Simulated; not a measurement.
# Ga_Si (−1) in a 126-atom cell of Si3N4 (P6_3/m), part 2 of 2

One charge state (−1) of a substitutional impurity in Si3N4 (P6_3/m), run in a cell of 126 host atoms with 1 Si taken out and 1 Ga put in.

Plane-wave PAW DFT, PBEsol; relaxation and single points of a defect supercell at fixed charge in a uniform background.

So far: Set-up; Relaxation, PBEsol.

### Step 2. Relaxation, PBEsol (continued)

Level of this step: plane-wave PAW DFT, PBEsol; relaxation of all atoms of a defect supercell at fixed charge in a uniform background; PAW set soft_1.

Relaxation path:

```csv
step,energy less that of the first step (eV),largest force component (eV/Å)
1,0.0000,6.8168
2,-4.1937,3.1356
3,-6.2155,0.6356
4,-6.2690,0.3004
5,-6.2735,0.2736
6,-6.2872,0.0189
7,-6.2872,0.0189
```

The atoms that moved most (Å, from the sites as typed, ahead of the random displacement, the mean shift of all atoms taken out):

```csv
atom,dx,dy,dz,length
N113,0.009,0.080,0.115,0.140
N71,0.009,0.080,-0.115,0.140
N62,0.110,-0.084,0.000,0.138
N67,-0.080,-0.074,0.000,0.108
N35,0.009,0.068,-0.014,0.070
N119,0.009,0.067,0.014,0.069
N76,0.011,-0.067,0.000,0.068
N116,0.034,0.018,0.011,0.040
```

The largest force component ends at 0.0189 eV/Å, within the tolerance of 0.02 eV/Å. The energy fell by 6.29 eV, counted from the randomly displaced start.

Neighbours of Ga44 at the end:

```csv
atom,distance (Å)
N71,1.866
N113,1.866
N62,1.870
N67,1.881
Si86,2.916
Si2,2.916
Si56,3.011
Si52,3.046
N83,3.062
Si89,3.071
Si47,3.071
Si91,3.106
Si49,3.106
```

### Step 3. Single point on the relaxed structure

The relaxed structure is kept and the sampling changed to a 2×2×2 shifted mesh. This run also reports how far each state near the gap is spread.

The sampling is now a 2×2×2 shifted mesh.

The input, qm1.point/input.yaml:

```yaml
crystal:
  checkpoint: "../qm1.relax.run"
  host: checkpoint
total_charge: -1
basis:
  ecutwfc: 420
  xc_grid: 2
hamiltonian:
  xc: pbesol
  pseudopotentials: { kind: paw, paw: { folder: soft_1 }, xc_functional: pbe }
kpoints:
  mp_grid: { grid: [2, 2, 2], shift: [0.5, 0.5, 0.5] }
scf:
  occupations: { method: fermi_dirac, width: 0.01 }
  max_iter: 100
output:
  forces: true
  eigenvalues: true
  charged_corrections:
    epsilon: [4.29, 4.29, 4.37]
    static_epsilon: [8.29, 8.29, 8.25]
    defect_position: [0.352834, 0.473222, 0.583333]
  eigenstates: { localisation: true }
  populations: true
  band_densities: [{ bands: [v1, v1] }, { bands: [c1, c1] }]
  write_density: true
  write_potential: true
  volumetric_format: npy
  elf: true
checkpoint:
  read: "../qm1.relax.run"
  write: "../qm1.point.run"
  compress: false
  write_wavefunctions: false
  write_every: 100000
```

Command:

```
$ dft run input.yaml --threads 4 --pin off --max-ram 15073MiB --backend cpu --events-out ev --progress --plain --runs-dir out
```

Numbers of over 12 decimals in the logs are rounded to 6 here.

Output:

```text
[...]
crystal.checkpoint: the structure is that of <dir>, a `relax` run, at its step 7: its result, under pbesol at a charge of -1 e; 126 atoms read, 0 with a starting moment; crystal.structure_sha256 for this input is
[...]
Crystal: 126 atoms, lattice volume = 1318.628 Å³
Basis set: ecut = 420 eV, 25805 PW (Γ), exchange–correlation on 180×180×120 points (8 copies of the dense FFT grid, shifted against one another)
Bands: 419, of which v1, the nominal top of the filled ones, is band 293 counted from 1 (292 counted from 0)
Symmetry: 1 space group operations
[...]
k-points: 4 of 8 (time reversal used)
[...]
SCF iter   4: F=-64074.420498 eV  HF=-64074.420498 eV  |F-HF|=2.06e-8  |Δ(HF+E_count)|=   4.80e-8  Δρ=1.04e-6  dr2=2.30e-8  ethr=1.71e-11  ⟨swp⟩=14.8  Hψ=11404  notcnv=0
SCF 1 converged in 4 iterations: F = -64074.420498 eV  dr2 = 2.30e-8
[...]
SCF converged after 4 iterations
Free energy (F): -64074.420498 eV
[...]
Internal energy: -64074.420498 eV  (E = F + TS)
E sigma→0 (E₀):  -64074.420498 eV
Fermi energy:    10.395587 eV
[...]
--- Forces (eV/Å), atoms counted from 1 ---
  atom   1  Si    -0.00175880     0.00305997     0.00072584
  atom   2  Si     0.00002399     0.00262723    -0.01759598
  [... 41 atoms left out ...]
  atom  44  Ga    -0.01196372     0.00981541    -0.00028353
  [... 7 atoms left out ...]
  atom  52  Si     0.00056834     0.00101179     0.00058759
  [... 3 atoms left out ...]
  atom  56  Si    -0.00333149     0.00003705    -0.00110396
  [... 5 atoms left out ...]
  atom  62  N     -0.00028046    -0.00402677    -0.00122801
  [... 4 atoms left out ...]
  atom  67  N     -0.01401254    -0.00374638    -0.00010562
  [... 3 atoms left out ...]
  atom  71  N      0.00695535    -0.00578859     0.00511555
  [... 14 atoms left out ...]
  atom  86  Si    -0.00100720     0.00274868     0.01953634
  [... 4 atoms left out ...]
  atom  91  Si     0.00437813     0.00093772    -0.00368871
  [... 21 atoms left out ...]
  atom 113  N      0.00551674    -0.00582638    -0.00722446
  [... 13 atoms left out ...]
  max |Σ_I F_I| component: 9.87e-6 eV/Å
[...]
F Makov-Payne    = n/a  (the rows are of the electrons' constant alone; dft place-levels tells what screens the charge)
[...]
--- Band table (eV) ---
[...]
[... further k-points left out ...]
--- Löwdin populations: 126 sites ---
  site symbol       q [e]
     0     Si      2.6486
     1     Si      2.6479
  [... 41 atoms left out ...]
    43     Ga     12.1906
  [... 7 atoms left out ...]
    51     Si      2.6479
  [... 3 atoms left out ...]
    55     Si      2.6485
  [... 5 atoms left out ...]
    61      N      5.9150
  [... 4 atoms left out ...]
    66      N      5.9038
  [... 3 atoms left out ...]
    70      N      5.9068
  [... 14 atoms left out ...]
    85     Si      2.6479
  [... 4 atoms left out ...]
    90     Si      2.6469
  [... 21 atoms left out ...]
   112      N      5.9068
  [... 13 atoms left out ...]
  spilling = 0.013797 (of n_electrons = 586.000000)
--- Band densities, each state counted as filled ---
  window                                       electrons  max residual (eV)  cut levels
  bands: [v1, v1]                               2.000000             1.9e-9           0
  bands: [c1, c1]                               2.000000             1.3e-4           0
```

It took 2.2 min on 4 threads of Intel Xeon Platinum 8259CL at 2.50GHz (Skylake/Cascade Lake), shared host; peak memory 9.1 GiB.

Reading the cycles: dr2 is the Hartree energy of the density residual (eV), the measure of convergence; HF is the Harris–Foulkes estimate of the energy, which meets the free energy F at convergence.

Under PBEsol at a 2×2×2 shifted mesh the largest force component on this structure is 0.02 eV/Å.

From eigenstates.tsv, first k-point; energies on the run's zero. The participation number counts the atoms that a state is spread over, of 126; bands count from 0.

```csv
spin,band,energy (eV),occupation,participation,largest share on,share
both,287,7.660,2.00,43.4,N23,0.06
both,288,7.724,2.00,54.4,N71,0.06
both,289,7.780,2.00,41.4,N64,0.08
both,290,7.852,2.00,44.7,N66,0.06
both,291,7.957,2.00,33.4,N67,0.11
both,292,8.090,2.00,6.9,N62,0.32
both,293,12.671,0.00,93.8,Si15,0.02
both,294,12.736,0.00,112.1,Si53,0.02
both,295,12.753,0.00,94.1,Si100,0.03
both,296,12.945,0.00,78.8,Si51,0.03
both,297,12.992,0.00,95.3,Si8,0.02
```

Under PBEsol at the first k-point of a 2×2×2 shifted mesh, the highest filled state is spread over 7 of 126 atoms, and the lowest empty one, 4.58 eV above it, is spread over 94 of 126 atoms.

Löwdin populations of the atoms near the centre, and their excess over far atoms of the same element, which can also hold differences between inequivalent host sites (the log counts sites from 0):

```csv
atom,distance from the centre (Å),electrons,excess
Ga44,0.03,12.191,-
N67,1.85,5.904,-0.005
N62,1.87,5.915,0.006
N113,1.88,5.907,-0.002
N71,1.88,5.907,-0.002
Si86,2.92,2.648,-0.001
Si2,2.92,2.648,-0.001
Si56,3.03,2.648,0.000
```

Smooth density of the highest filled band in the ab plane at fractional z = 0.583, through the centre, with atoms of Si and Ga and N within 0.45 Å of it.

Ten steps, logarithmic in the rise over the least value, from '0' (0.00 Å⁻³) to '9' (0.16 Å⁻³), each cell a mean:
```
0000000000000000000000001000000000000
0000000000000000000000000000000000000
0000000000000000000000000000000000000
0000000000000000000000100000000002110
0000000011000000000002210000000012100
0000000012100000012323200000000231000
0000000000000000013410000000000110000
1000000000000000011100000000000000001
1000000000000000000000000000000000001
0000000000000000000000000000000000000
0000000011100000000000000000000000000
0000000244210320000012100000000000000
0000001454104530000134210000000001100
0000025520002200000123310000001212200
0000133310012321000011100000001200000
0000011000159852100000000000000000000
0000000001589731110000000000000000000
0000000012354210000000000000000000000
0000000111110000000000000000000000000
0000000000000000000012100000000001100
0000000001000000000132100000000123221
0000002222100000001220000000000113320
0000012111000000001110000000000011100
0000000000000000000000001100000000000
```
Columns run along a (13.2 Å), rows up along b (13.2 Å). Atoms in or near the plane, at fractional coordinates: Si at (0.02, 0.81), Ga at (0.36, 0.47), Si at (0.69, 0.14), Si at (0.19, 0.21), Si at (0.53, 0.88), Si at (0.86, 0.55), Si at (0.12, 0.65), Si at (0.45, 0.31), Si at (0.79, 0.98), N at (0.00, 0.67), N at (0.33, 0.32), N at (0.67, 0.00), N at (0.20, 0.45), N at (0.55, 0.12) and more.

Smooth density of the lowest empty band in the ab plane at fractional z = 0.583, through the centre, with atoms of Si and Ga and N within 0.45 Å of it.

Ten even steps from '0' (-0.69 × 1e-3 Å⁻³) to '9' (9.37 × 1e-3 Å⁻³), each cell a mean:
```
0000013665311111111111111211123321000
1110125653222332111111001121111110000
2210123321122321001111001111111101101
3310111111111110121111001123443125312
2111110135310001221011001247862186123
1111100112100011110121012357631111132
1111111111000001001110112233211100111
2100112321000000000001111111111000012
2111123311000000000111111233321000012
1111011110000000001111124676321001111
1111000000001110000111135764211122111
1122110111011110000001112221123222100
1222211211110000000127831001232211111
1222102200111000000115520001111134211
1111001000000111122210000000001331111
0111100000011211234531000000001123321
1222110011123210135421000000002455310
3443101111011111011110000111013443112
4431011111001122111000001221012321112
2110122221001245652122113421111111111
0001222211012469951692133211110012531
0001112311012479622741232111100113521
0000126511111344211101111221112111100
0001111133210111111001112421122221100
```
Columns run along a (13.2 Å), rows up along b (13.2 Å). Atoms in or near the plane, at fractional coordinates: Si at (0.02, 0.81), Ga at (0.36, 0.47), Si at (0.69, 0.14), Si at (0.19, 0.21), Si at (0.53, 0.88), Si at (0.86, 0.55), Si at (0.12, 0.65), Si at (0.45, 0.31), Si at (0.79, 0.98), N at (0.00, 0.67), N at (0.33, 0.32), N at (0.67, 0.00), N at (0.20, 0.45), N at (0.55, 0.12) and more.

Electrostatic potential energy in the ab plane at fractional z = 0.583, through the centre, with atoms of Si and Ga and N within 0.45 Å of it. With pseudopotentials it is smooth inside the atoms' cores, unlike the true potential.

Ten even steps from '0' (-38 eV) to '9' (14 eV), each cell a mean:
```
9999999999999999999887621362462589999
9999999999999999986433677863236899999
8767899999998999852542689987789999999
3224899997678999732336899999999975686
5526899730169999865544799999988400352
3368998401599999996101699999987213652
4578766668999999995226999999999889876
0154332689999999998889999999999999861
2543633799999999999999999999999887730
8742358999999999999999999999997432577
9877889999998877899999998899873452589
9999999867888998799997678999852335899
9999985103789998899840059999875544699
9999972037789878999610489999997200599
9999987899876678866667999999996225899
9999999999841146332489999999998888999
9999999888500352552689999999999999999
9999986334657752347899999999999999999
8999843633799887789999999866789999999
9998623337999999999876785322689998668
9998755546899999987300543633799951038
9999984003899999985114632347899720279
9999972137999999998788875458865567999
9999997789999999999999850026332379999
```
Columns run along a (13.2 Å; values clipped at the 3rd and 97th percentile), rows up along b (13.2 Å). Atoms in or near the plane, at fractional coordinates: Si at (0.02, 0.81), Ga at (0.36, 0.47), Si at (0.69, 0.14), Si at (0.19, 0.21), Si at (0.53, 0.88), Si at (0.86, 0.55), Si at (0.12, 0.65), Si at (0.45, 0.31), Si at (0.79, 0.98), N at (0.00, 0.67), N at (0.33, 0.32), N at (0.67, 0.00), N at (0.20, 0.45), N at (0.55, 0.12) and more.

From the caveats of place-levels on the PBEsol run of this state at a 2×2×2 shifted mesh, each cut to its opening words:

- charge −1: it parts from the run at its places by a charge that spreads by about 3.1 Å along one vector (1.5 Å or more is wide), by its potential at epsilon [4.29, 4.29, [...]

### Step 4. Results

| Quantity | Value |
| --- | --- |
| charge | −1 |
| total moment | none, the run has no spin polarisation |
| energy gained in the first finished relaxation of this state as set up | 6.29 eV, from the randomly displaced start |
| largest displacement from the ideal sites | 0.14 Å |
| neighbours of Ga44 | N 1.87, N 1.87, N 1.87, N 1.88, Si 2.92, Si 2.92 Å |
| move of Ga44 off its site | 0.03 Å |
| highest filled state at the first k-point | spread over 7 of 126 atoms |
| lowest empty state at the first k-point | 4.58 eV above it, spread over 94 of 126 atoms |

In words: At charge −1 the cell relaxes by 6.29 eV from its start (a figure that depends in part on that start) in its first finished relaxation; after the last one (PBEsol) atoms stand up to 0.14 Å from the ideal sites; at the first k-point the highest filled state is spread over 7 of 126 atoms and the lowest empty one lies 4.58 eV above it. place-levels (PBEsol) holds charge −1 at 0 μB, and puts (0/−1) at 0.11 eV above the valence top, with a gap of 4.19 eV. The energy fell by 6.287 eV from the randomly displaced start; against the sites as typed, N113 ends farthest off, by 0.14 Å, once the mean shift is taken out. Against a neutral run at the same places, place-levels reads the difference in charge as wide (3.08 Å where it is widest against the cell, wide from 1.51 Å); the carrier so read can be that of either run. Limits: the images are only 8.7 Å apart; PBEsol makes the gap too small and tends to spread out bound carriers.

[Logs are printed without paths, hosts, clocks, repeated set-up lines and the standing remarks that a program may print on its own settings, such as how far it seeks lower states.]

[Hosts, paths, dates, database ids (printed as entryN), source tags and the programs' standing remarks are cut or masked in the printed files.]

[A defect's name tells the site on which it was built; relaxed atoms can leave that site.]

[For some hosts the program warned that the k-mesh of the response run may be too coarse for force constants and the static dielectric constant; such warnings are not shown here.]
